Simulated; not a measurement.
# How many bands does the GW gap of CaSnO3 (R-3) need?, part 2 of 2

Wanted: a G0W0 gap for CaSnO3 (R-3) that is converged in bands and cutoff, or an estimate of the limit.

G0W0 on LDA, plane waves, PAW. Known limits of the many-body steps: not at the basis limit; no spin-orbit coupling; coarse k mesh.

So far. Step 4 (853 empty bands, screening to 200 eV): Against the run with 4×4×4 mesh, 396 empty bands, screening to 120 eV, the gap moves by +0.09 eV. Step 5 (Changing the k mesh: 2×2×2 mesh, 396 empty bands …): Against the run with 4×4×4 mesh, 396 empty bands, screening to 120 eV, the gap moves by +0.20 eV, while the start moved by +0.18 eV. A band edge is found at another k point on this mesh.

### 6. Changing the frequency model: 4×4×4 mesh, 853 empty bands, screening to 200 eV, plasmon pole

A plasmon pole stands in for the full frequency dependence of the screening; this run shows what that costs in accuracy. Bands and cutoff differ from the step before, so it is read against an earlier run that matches them.

File input.yaml:

```yaml
crystal:
  lattice:
    - [2.7435189152, 1.5839713842, 5.0955018022]
    - [-2.7435189152, 1.5839713842, 5.0955018022]
    - [0.0, -3.1679427685, 5.0955018022]
  atoms:
    - { symbol: Ca, position: [0.633, 0.633, 0.633] }
    - { symbol: Ca, position: [0.367, 0.367, 0.367] }
    - { symbol: Sn, position: [0.8447, 0.8447, 0.8447] }
    - { symbol: Sn, position: [0.1553, 0.1553, 0.1553] }
    - { symbol: O, position: [0.8, 0.04, 0.447] }
    - { symbol: O, position: [0.04, 0.447, 0.8] }
    - { symbol: O, position: [0.447, 0.8, 0.04] }
    - { symbol: O, position: [0.2, 0.96, 0.553] }
    - { symbol: O, position: [0.96, 0.553, 0.2] }
    - { symbol: O, position: [0.553, 0.2, 0.96] }
kpoints:
  mp_grid: { grid: [4, 4, 4] }
hamiltonian:
  xc: lda
scf:
  occupations: { method: fixed }
gw:
  n_empty_bands: 853
  ecut_chi: 200.0
  qp_bands: [v3, c3]
  qp_kpoints: band_edges
  screening: { model: godby_needs }
```

Run with:

```
$ dft run input.yaml --threads 3 --pin off --max-ram 64512MiB --backend cuda --events-out ev --progress --plain --runs-dir out --devices 1 --max-vram 24GiB  # rebuilt from the run's record
```

Numbers of over 12 decimals in the logs are rounded to 6 here.

The log of the run:

```text
GPUs: using 1 of 1 available (devices: 1).
[...]
GPU FFT provider: cuFFT
GPU libraries: cuBLAS 13.8.2, cuFFT 12.4.0, cuSOLVER 12.3.4
Crystal: 10 atoms, lattice volume = 132.860 Å³
Basis set: ecut = 420 eV, 2579 PW (Γ)
Bands: 52, of which v1, the nominal top of the filled ones, is band 42 counted from 1 (41 counted from 0)
Symmetry: 6 space group operations
[...]
k-points: 14 of 64
[...]
1    41      7.1306   -25.8931     4.3328   -20.6620  0.7862     6.2279     6.2323  root
[...]
13    42      7.1512   -26.3075     4.3016   -21.1229  0.7860     6.2640     6.2681  root
    13    43     12.0188   -13.6685    -3.8319   -18.8346  0.8273    13.3586    13.3529  root
    13    44     13.7407   -10.6704    -3.9842   -15.8761  0.8318    14.9676    14.9622  root
    13    45     14.2604    -8.4317    -5.1831   -15.9282  0.8382    16.6005    16.5738  root
[key lines of the parts left out:]
SCF converged after 7 iterations
Free energy (F): -18643.899010 eV
Fermi energy:    7.351563 eV
```

Wall time 4.5 min (1 × NVIDIA H100 80GB HBM3 (shared by 3 runs) with 3 threads of AMD EPYC 7R13 (Zen 3), shared host); peak memory 7.7 GiB; 9.3 min of CPU time.

Numbers from this step:

| Property | Result |
| --- | --- |
| bands summed | 895 |
| plasmon-pole fit frequency | 29.53 eV |
| RPA ε∞ on this mesh (eigenvalues) | 3.399, 3.782, 3.782 |
| plane waves in the screening matrix | 851 |
| G0W0 gap on the mesh | 5.176 eV |
| k of the valence top | 0, 0.25, 0.25 |
| k of the conduction bottom | 0, 0, 0 |
| starting gap on the mesh | 3.268 eV |
| least direct G0W0 gap on the computed points | 5.497 eV |

Against the run with 4×4×4 mesh, 853 empty bands, screening to 200 eV, the gap moves by −0.008 eV.

### 7. Changing the files and raising the bands: 4×4×4 mesh, 1264 empty bands, screening to 260 eV, hard PAW files

Other atomic data (hard PAW) test the pseudisation: the cutoff goes from 420 to 930 eV and the valence electrons from 84 to 100, which opens shells that were frozen. Bands and screening cutoff change too, so the step is no clean test of the files.

Edit input.yaml of step 6 so:

```diff
@@ -20,2 +20,3 @@
   xc: lda
+  pseudopotentials: { kind: paw, source: dft }
 scf:
@@ -23,6 +24,6 @@
 gw:
-  n_empty_bands: 853
-  ecut_chi: 200.0
+  n_empty_bands: 1264
+  ecut_chi: 260.0
   qp_bands: [v3, c3]
   qp_kpoints: band_edges
-  screening: { model: godby_needs }
+  screening: { model: contour_deformation }
```

The log of the run:

```text
GPUs: using 1 of 1 available (devices: 1).
[...]
GPU FFT provider: cuFFT
GPU libraries: cuBLAS 13.8.2, cuFFT 12.4.0, cuSOLVER 12.3.4
Crystal: 10 atoms, lattice volume = 132.860 Å³
Basis set: ecut = 930 eV, 8575 PW (Γ)
Bands: 60, of which v1, the nominal top of the filled ones, is band 50 counted from 1 (49 counted from 0)
Symmetry: 6 space group operations
[...]
k-points: 14 of 64
[...]
1    49      8.0037   -25.8926     4.0985   -20.6625  0.7558     6.8542     6.8722  root
[...]
13    50      8.0241   -26.3061     4.0602   -21.1231  0.7568     6.8841     6.9013  root
    13    51     12.8956   -13.6684    -4.0647   -18.8404  0.8099    14.0122    14.0029  root
    13    52     14.6157   -10.6665    -4.1760   -15.8763  0.8122    15.6599    15.6494  root
    13    53     15.1373    -8.4223    -5.5993   -15.9131  0.8049    17.0810    17.0287  root
[key lines of the parts left out:]
SCF converged after 9 iterations
Free energy (F): -26045.913703 eV
Fermi energy:    8.224944 eV
```

The job ended after 4.1 min (1 × NVIDIA H100 80GB HBM3 (shared by 3 runs) with 3 threads; peak memory 8.1 GiB; 7.3 min of CPU time).

This step gave:

| Quantity | Value |
| --- | --- |
| bands summed | 1314 |
| RPA ε∞ on this mesh (eigenvalues) | 3.394, 3.776, 3.776 |
| plane waves in the screening matrix | 1255 |
| G0W0 gap on the mesh | 5.287 eV |
| k of the valence top | 0, 0.25, 0.25 |
| k of the conduction bottom | 0, 0, 0 |
| starting gap on the mesh | 3.271 eV |
| least direct G0W0 gap on the computed points | 5.587 eV |

Against the run with 4×4×4 mesh, 853 empty bands, screening to 200 eV, the gap moves by +0.10 eV.

### 8. Convergence and cost

Times are wall times on 1 × NVIDIA H100 80GB HBM3 (shared by 3 runs) with 3 threads of AMD EPYC 7R13 (Zen 3), shared host, good to a factor of about two.

```
 mesh        files            frequency  bands summed  cutoff (eV)  start (eV)  G0W0 (eV)     time  host memory (GiB)
4×4×4  default PAW  contour deformation           182           60       3.268      4.957     16 s                1.3
4×4×4  default PAW  contour deformation           438          120       3.268      5.091     23 s                1.8
4×4×4  default PAW  contour deformation           895          200       3.268      5.184     86 s                3.5
2×2×2  default PAW  contour deformation           438          120       3.448      5.291    5.2 s                1.3
4×4×4  default PAW         plasmon pole           895          200       3.268      5.176  4.5 min                7.7
4×4×4     hard PAW  contour deformation          1314          260       3.271      5.287  4.1 min                8.1
```

The parts of the quasiparticle energy at the two band edges (eV; QP = start + Σx + Σc − Vxc):

```
      run               edge  start      Σx     Σc     Vxc     Z     QP
182 bands        valence top   7.34  -26.34   4.80  -21.14  0.77   6.94
182 bands  conduction bottom  10.62  -11.43  -3.29  -16.00  0.84  11.90
438 bands        valence top   7.34  -26.34   4.49  -21.14  0.76   6.63
438 bands  conduction bottom  10.62  -11.43  -3.47  -16.00  0.83  11.72
895 bands        valence top   7.34  -26.34   4.24  -21.14  0.76   6.38
895 bands  conduction bottom  10.62  -11.43  -3.63  -16.00  0.83  11.56
```

### 9. Results

```yaml
182_bands_60_ev: 4.957 eV
438_bands_120_ev: 5.091 eV
895_bands_200_ev: 5.184 eV
estimated_limit_in_bands_and_cutoff: 5.27 eV
mesh_and_start: 4×4×4, LDA
```

A line in one over the bands through the two highest rungs gives 5.27 eV, +0.09 eV from the top rung; the pair below gives 5.19 eV, so the estimate is still climbing. The rungs stand 0.32 eV (182 bands), 0.18 eV (438 bands) and 0.09 eV (895 bands) from it. From 182 to 895 bands the gap moves by +0.23 eV while the time grows 5.5-fold. Σc changes by −0.57 eV at the valence top and −0.34 eV at the conduction bottom, so the levels themselves move more than the gap between them. On the 2×2×2 mesh in place of 4×4×4 the gap differs by +0.20 eV, of which +0.18 eV is already in the start. The plasmon-pole model gives −0.01 eV against contour deformation, 0 % of the correction, and saved no time in this program. With hard PAW files and 1314 bands the gap is 5.29 eV; the line for the default PAW files gives 5.21 eV at that count, a difference of +0.07 eV that holds the line's own error too. The cheapest rung within 0.1 eV of this estimate is that with 895 bands (86 s). The many-body steps are scalar-relativistic: spin-orbit coupling is not in them.

[Paths, hosts, dates, memory and timing lines, banners, echoed tables and standing remarks are left out of the program output.]

[Logs are printed without paths, hosts, clocks, repeated set-up lines and the standing remarks that a program may print on its own settings, such as how far it seeks lower states.]

[Runs of the session that timed out or met a known fault of the program may be left out.]

[Cells called generated may have been cut or substituted from an entry of the Crystallography Open Database or the Materials Project.]

[Hosts, paths, dates, database ids (printed as entryN), source tags and the programs' standing remarks are cut or masked in the printed files.]
